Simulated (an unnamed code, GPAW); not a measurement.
**TiPbS3 (model structure): convergence and level of theory in optics**

Settings are changed, step by step, from a base run on TiPbS3 (model structure). The structure is a model built here, which may or may not match a known phase. It was built so: All Hf replaced by Ti and O replaced by S in the Pm-3m structure of HfPbO3. The cell is first relaxed with the unnamed code.

Calculated with GPAW 26.7.0; DFT, PBE, plane-wave PAW (GPAW data sets), scalar-relativistic, RPA, optical limit.

### 1. The structure

Symmetry: Pm-3m, No. 221, cubic system. The conventional cell has a = 4.890 Å, b = 4.890 Å, c = 4.890 Å, α = 90.00°, β = 90.00°, γ = 90.00°. Nearest to Pb lie 12 S at 3.46 Å. Nearest to Ti lie 6 S at 2.45 Å. S has 2 Ti at 2.45 Å nearest. All Hf replaced by Ti and O replaced by S in the Pm-3m structure of HfPbO3. Farther neighbours and most contacts between anions are not listed.

### 2. Relaxation

Spectra hang on bond lengths, so the cell is first brought to its minimum.

This step: DFT, PBE, plane-wave PAW, default files, scalar-relativistic, relaxation (unnamed code).

File input.yaml:

```yaml
crystal:
  lattice:
    - [4.89049671, 0.0, 0.0]
    - [0.0, 4.89049671, 0.0]
    - [0.0, 0.0, 4.89049671]
  atoms:
    - { symbol: Pb, position: [0.0, 0.0, 0.0] }
    - { symbol: Ti, position: [0.5, 0.5, 0.5] }
    - { symbol: S, position: [0.5, 0.5, 0.0] }
    - { symbol: S, position: [0.5, 0.0, 0.5] }
    - { symbol: S, position: [0.0, 0.5, 0.5] }
kpoints:
  mp_grid: { grid: [5, 5, 5] }
scf:
  occupations: { method: fermi_dirac, width: 0.05 }
hamiltonian:
  xc: pbe
output:
  forces: true
  stress: true
relax:
  f_tol: 0.02
  max_steps: 50
  cell: {}
```

On the command line:

```console
$ dft run input.yaml --threads 1 --pin off --max-ram 4096MiB --backend cpu --events-out ev --progress --plain --runs-dir out
```

Numbers of over 12 decimals in the logs are rounded to 6 here.

Log:

```text
Engine: dft, aarch64-unknown-linux-gnu
Pseudopotentials: kind: paw
Pseudopotential: Pb, paw, valence charge 14, recommended cutoff 420 eV (normal), Pb.paw
Pseudopotential: Ti, paw, valence charge 12, recommended cutoff 420 eV (normal), Ti.paw
Pseudopotential: S, paw, valence charge 6, recommended cutoff 420 eV (normal), S.paw
Functional definition: PBE
  parameter kappa = 0.804
[...]
F+E_penalty+E_count = -17116.13159728 eV   max|allowed force component| = 4.681e-30 eV/Å   (the final SCF, on the basis selected at the relaxed cell)
  cell:  # Å, volume = 108.7210 Å³
    - [4.772777, 0, 0]
    - [0, 4.772777, 0]
    - [0, 0, 4.772777]
  atoms:
    - { symbol: Pb, position: [0, 0, 0] }
    - { symbol: Ti, position: [0.5, 0.5, 0.5] }
    - { symbol: S, position: [0.5, 0.5, 0] }
    - { symbol: S, position: [0.5, 0, 0.5] }
    - { symbol: S, position: [0, 0.5, 0.5] }
[key lines of the parts left out:]
SCF converged after 6 iterations
Free energy (F): -17116.131597 eV
Fermi energy:    8.271984 eV
P = ⅓ Tr σ = 0.0296 GPa (0.296 kbar)
```

Elapsed: 6.1 s, on 1 thread of Arm Neoverse V2, shared host; peak memory 0.38 GiB.

Relaxation path:

```csv
step,energy less that of the first step (eV),largest force component (eV/Å),pressure (GPa),volume (Å³)
1,0.0000,0.0000,-4.81,116.97
2,-0.1317,0.0000,0.03,108.72
3*,-0.1311,0.0000,0.03,108.72
```

Relaxation steps marked * repeat the geometry before them on a plane-wave basis chosen anew for their cell, so energy and pressure can jump there.

Forces are held to the 48 operations that the run works with; a distortion that breaks them can't arise in this run.

```csv
"conventional cell, symmetrised",before,after,change
a (Å),4.890,4.773,-2.4 %
b (Å),4.890,4.773,-2.4 %
c (Å),4.890,4.773,-2.4 %
volume (Å³/atom),23.39,21.74,-7.0 %
```

Final coordinates:

```
Pb Ti S
1.0
     4.77278    0.00000    0.00000
     0.00000    4.77278    0.00000
     0.00000    0.00000    4.77278
Pb Ti S
1 1 3
Direct
  0.00000 0.00000 0.00000
  0.50000 0.50000 0.50000
  0.50000 0.50000 0.00000
  0.50000 0.00000 0.50000
  0.00000 0.50000 0.50000
```

The relaxation ends with a pressure of 0.03 GPa.

### 3. Ground state

The self-consistent density comes first; it also tells whether there is a gap, which decides the occupations and the need for a Drude term.

This step: DFT, PBE, plane-wave PAW (GPAW data sets), scalar-relativistic, ground state (GPAW 26.7.0).

File gs.py:

```python
from ase import Atoms
from ase.dft.bandgap import bandgap
from gpaw import GPAW, PW, FermiDirac

atoms = Atoms(['Pb', 'Ti', 'S', 'S', 'S'],
              cell=[[4.772777383800, 0.000000000000, 0.000000000000],
                    [0.000000000000, 4.772777383800, 0.000000000000],
                    [0.000000000000, 0.000000000000, 4.772777383800]],
              scaled_positions=[[0.000000000000, 1.000000000000, 1.000000000000],
                                [0.500000000000, 0.500000000000, 0.500000000000],
                                [0.500000000000, 0.500000000000, 0.000000000000],
                                [0.500000000000, 0.000000000000, 0.500000000000],
                                [1.000000000000, 0.500000000000, 0.500000000000]],
              pbc=[True, True, True])
atoms.calc = GPAW(mode=PW(500), xc='PBE', kpts={'size': (5, 5, 5), 'gamma': True},
                  occupations=FermiDirac(0.05), maxiter=150, txt='gs.txt')
print('energy (eV)', atoms.get_potential_energy())
print('Fermi level (eV)', atoms.calc.get_fermi_level())
print('valence electrons', atoms.calc.get_number_of_electrons())
print('gap (eV)', bandgap(atoms.calc, output=None)[0])
print('direct gap (eV)', bandgap(atoms.calc, direct=True, output=None)[0])
atoms.calc.write('gs.gpw')
```

On the command line:

```console
$ OMP_NUM_THREADS=1 python gs.py
```

Log:

```text
__  _  _
 | _ |_)|_||  |
 |__||  | ||/\| - 26.7.0

Versions:
  Python: 3.12.14
  ASE:    3.29.0
  Numpy:  2.5.5
  Scipy:  1.18.1
  Libxc:  7.0.0

Input parameters:
  mode=PW(ecut=500.0),
  kpts=MonkhorstPack(size=(5, 5, 5), gamma=True),
  maxiter=150,
  occupations=Occupations(name='fermi-dirac', width=0.05, fixmagmom=False),
  xc=XC(name='PBE')

Diagonalizing LCAO Hamiltonian
Converting LCAO to pw mode
[...]
| band index |      eig [eV] | occ [0-2] |
|          0 |       -51.492 |     2.000 |
|        ... |               |           |
|         17 |         4.913 |     2.000 |
|         18 |         4.913 |     2.000 |
[...]
|         29 |        10.173 |     0.000 |
|         30 |        12.176 |     0.000 |

No gap
No difference between direct/indirect transitions

--- standard output ---
energy (eV) -26.534748
Fermi level (eV) 6.178589
valence electrons 44.0
gap (eV) 0.0
direct gap (eV) 0.0
[key lines of the parts left out:]
Converged in 11 steps
Free energy:     -26.548065
dipole moment: (-35.430008, -35.430008, -35.430008)  # |e|*Ang
```

Read-outs, printed or worked out from the files:

| Quantity | Value |
| --- | --- |
| energy | -26.53 eV |
| Fermi energy | 6.179 eV |
| electrons | 44 |

There are states at the Fermi level within the smearing, so the occupations stay smeared and the carriers get a Drude term.

### 4. Bands for the response

At the fixed density, many empty bands are solved on the mesh of the response, since the spectrum sums over them.

This step: DFT, PBE, plane-wave PAW (GPAW data sets), scalar-relativistic, bands at fixed density (GPAW 26.7.0).

File nscf.py:

```python
from ase.dft.bandgap import bandgap
from gpaw import GPAW, FermiDirac

calc = GPAW('gs.gpw').fixed_density(kpts={'size': (7, 7, 7), 'gamma': True}, nbands=64, convergence={'bands': 58},
                                    occupations=FermiDirac(0.05), txt='nscf.txt')
print('gap (eV)', bandgap(calc, output=None)[0])
print('direct gap (eV)', bandgap(calc, direct=True, output=None)[0])
print('top band over the Fermi level (eV)', min(calc.get_eigenvalues(kpt=k)[57] for k in range(len(calc.get_ibz_k_points()))) - calc.get_fermi_level())
calc.write('full.gpw', mode='all')
```

On the command line:

```console
$ OMP_NUM_THREADS=1 python nscf.py
```

Log:

```text
Diagonalizing LCAO Hamiltonian
Converting LCAO to pw mode
convergence criteria:
- Maximum integral of absolute [eigenst]ate change: 4e-08 eV^2 / valence electron
maximum number of iterations: 150

SCF iterations
|iter     |      energy | eigst |  dens |
|iter:   1||             | +3.20 |       |
|iter:   2||             | +2.05 |       |
|iter:   3||             | +1.05 |       |
[...]
|iter:  11||             | -6.17 |       |
|iter:  12||             | -7.03 |       |
|iter:  13||             | -7.44c|       |
SCF steps: 13
  __  _  _
 | _ |_)|_||  |
 |__||  | ||/\| - 26.7.0

Versions:
  Python: 3.12.14
  ASE:    3.29.0
  Numpy:  2.5.5
  Scipy:  1.18.1
  Libxc:  7.0.0

Input parameters:
  mode=PW(ecut=500.0),
  convergence={'bands': 58},
  gpts=array([25, 25, 25]),
  kpts=MonkhorstPack(size=(7, 7, 7), gamma=True),
  maxiter=150,
  nbands=64,
  occupations=Occupations(name='fermi-dirac', width=0.05, fixmagmom=False),
  parallel={},
  xc=XC(name='PBE')

--- standard output ---
gap (eV) 0.0
direct gap (eV) 0.0
top band over the Fermi level (eV) 19.167506
```

### 5. Dielectric function, RPA

Local fields let the induced charge screen the field inside the cell, which as a rule lowers ε, most along directions where the density is uneven.

This step: DFT, PBE, plane-wave PAW (GPAW data sets), scalar-relativistic, RPA, optical limit (GPAW 26.7.0).

File df.py:

```python
from gpaw.response.df import DielectricFunction

df = DielectricFunction('full.gpw', frequencies={'type': 'nonlinear', 'domega0': 0.03, 'omega2': 8},
                        ecut=60,
                        eta=0.2,
                        nbands=58,
                        rate=0.1,
                        txt='df.txt')
for direction in ['x']:
    df.get_dielectric_function(xc='RPA', direction=direction, filename=f'df_{direction}.csv')
```

On the command line:

```console
$ OMP_NUM_THREADS=1 python df.py
```

Log:

```text
Using integrator: PointIntegrator
NonLinearFrequencyDescriptor(from 0.000 to 78.754 eV, 518 points)
Nonperiodic BCs:  [False False False]
Using integrator: PointIntegrator
NonLinearFrequencyDescriptor(from 0.000 to 78.754 eV, 518 points)
Nonperiodic BCs:  [False False False]
Using integrator: PointIntegrator

Calculating chi0 body with:
    Ground state adapter containing:
    Number of spins: 1
    Number of kpoints: 343
    Number of irreducible kpoints: 20
    Number of completely occupied states: 19
    Number of partially occupied states: 25

[...]
Integral kind: spectral function wings

Calculating drude chi0 with:
    Number of frequency points:518
    Plasma frequency decay rate: 0.1 eV

    Ground state adapter containing:
    Number of spins: 1
    Number of kpoints: 343
    Number of irreducible kpoints: 20
    Number of completely occupied states: 19
    Number of partially occupied states: 25

Symmetries of q_c:
    Direct symmetries (Uq -> q): 48
    Indirect symmetries (TUq -> q): 0
In total 48 allowed symmetries.

20 groups of equivalent kpoints. 94.169096% reduction.

Integral kind: intraband
Plasma frequency:
[[2.02+0.j 0.  +0.j 0.  +0.j]
 [0.  +0.j 2.02+0.j 0.  +0.j]
 [0.  +0.j 0.  +0.j 2.02+0.j]]
```

Sum at mesh points, not converged in k. The Im ε, E ∥ x by photon energy; read off at these points:

```csv
photon energy (eV),"Im ε, E ∥ x"
1.0,7.85
1.6,22.3
2.0,16.1
3.0,10.0
4.0,8.62
5.0,7.04
6.0,3.86
7.0,2.24
8.0,3.24
9.0,2.11
10.0,2.05
11.0,2.08
12.0,1.88
13.0,1.44
14.0,0.996
15.0,0.766
16.0,0.686
17.0,0.717
18.0,0.774
19.0,0.649
```

The Im ε, E ∥ x has a distinct peak at 1.59 eV. 

### 6. ALDA kernel

ALDA on top of RPA lets exchange and correlation respond too.

This step: DFT, PBE, plane-wave PAW (GPAW data sets), scalar-relativistic, linear-response TDDFT with the ALDA kernel, optical limit (GPAW 26.7.0).

Edit df.py of step 5 so:

```diff
@@ -9,2 +9,2 @@
 for direction in ['x']:
-    df.get_dielectric_function(xc='RPA', direction=direction, filename=f'df_{direction}.csv')
+    df.get_dielectric_function(xc='ALDA', direction=direction, filename=f'df_{direction}.csv')
```

On the command line:

```console
$ OMP_NUM_THREADS=1 python df.py
```

Log:

```text
Using integrator: PointIntegrator
NonLinearFrequencyDescriptor(from 0.000 to 78.754 eV, 518 points)
Nonperiodic BCs:  [False False False]
Using integrator: PointIntegrator
NonLinearFrequencyDescriptor(from 0.000 to 78.754 eV, 518 points)
Nonperiodic BCs:  [False False False]
Using integrator: PointIntegrator

Calculating chi0 body with:
    Ground state adapter containing:
    Number of spins: 1
    Number of kpoints: 343
    Number of irreducible kpoints: 20
    Number of completely occupied states: 19
    Number of partially occupied states: 25

[...]
Integral kind: spectral function wings

Calculating drude chi0 with:
    Number of frequency points:518
    Plasma frequency decay rate: 0.1 eV

    Ground state adapter containing:
    Number of spins: 1
    Number of kpoints: 343
    Number of irreducible kpoints: 20
    Number of completely occupied states: 19
    Number of partially occupied states: 25

Symmetries of q_c:
    Direct symmetries (Uq -> q): 48
    Indirect symmetries (TUq -> q): 0
In total 48 allowed symmetries.

20 groups of equivalent kpoints. 94.169096% reduction.

Integral kind: intraband
Plasma frequency:
[[2.02+0.j 0.  +0.j 0.  +0.j]
 [0.  +0.j 2.02+0.j 0.  +0.j]
 [0.  +0.j 0.  +0.j 2.02+0.j]]
```

The runs together. The Im ε by photon energy; read off at these points:

```csv
photon energy (eV),base run,ALDA kernel
1.0,7.85,7.98
1.6,22.3,22.8
2.0,16.1,16.4
3.0,10.0,10.4
4.0,8.62,8.98
5.0,7.04,7.11
6.0,3.86,3.72
7.0,2.24,2.25
8.0,3.24,3.50
9.0,2.11,2.27
10.0,2.05,2.16
11.0,2.08,2.25
12.0,1.88,2.09
13.0,1.44,1.35
14.0,0.996,1.02
15.0,0.766,0.810
16.0,0.686,0.777
17.0,0.717,0.804
18.0,0.774,0.735
19.0,0.649,0.650
```

The Im ε (base run) has a distinct peak at 1.59 eV. 

### 7. Results

The carriers' damping of 0.1 eV is typed, not computed; it shapes the response at the lowest energies. The run has no spin polarisation; magnetic order or correlation, untested here, could change the spectrum. Spin-orbit coupling is left out although heavy atoms are present. The curves end at 19 eV, about where the summed bands run out. In this version of GPAW the matrix elements of the optical limit are incomplete, which can lower ε − 1 by up to a tenth where first-row anions or d states rule, and shift it by more in d metals. GPAW's carrier term has the form −ωp²/(ω + i·rate)², which damps like twice the rate and fails at low energy, so the curves leave the lowest energies out. In the base run the sum runs over mesh points 0.19 Å⁻¹ apart with no interpolation, so peaks are partly noise of the mesh, and the Drude plasma energy, a sum over the Fermi surface, isn't converged.

[Machine, clock and banner lines and Python warnings are left out of the logs.]

[Logs are printed without paths, hosts, clocks, repeated set-up lines and the standing remarks that a program may print on its own settings, such as how far it seeks lower states.]

[Hosts, paths, dates, database ids (printed as entryN), source tags and the programs' standing remarks are cut or masked in the printed files.]
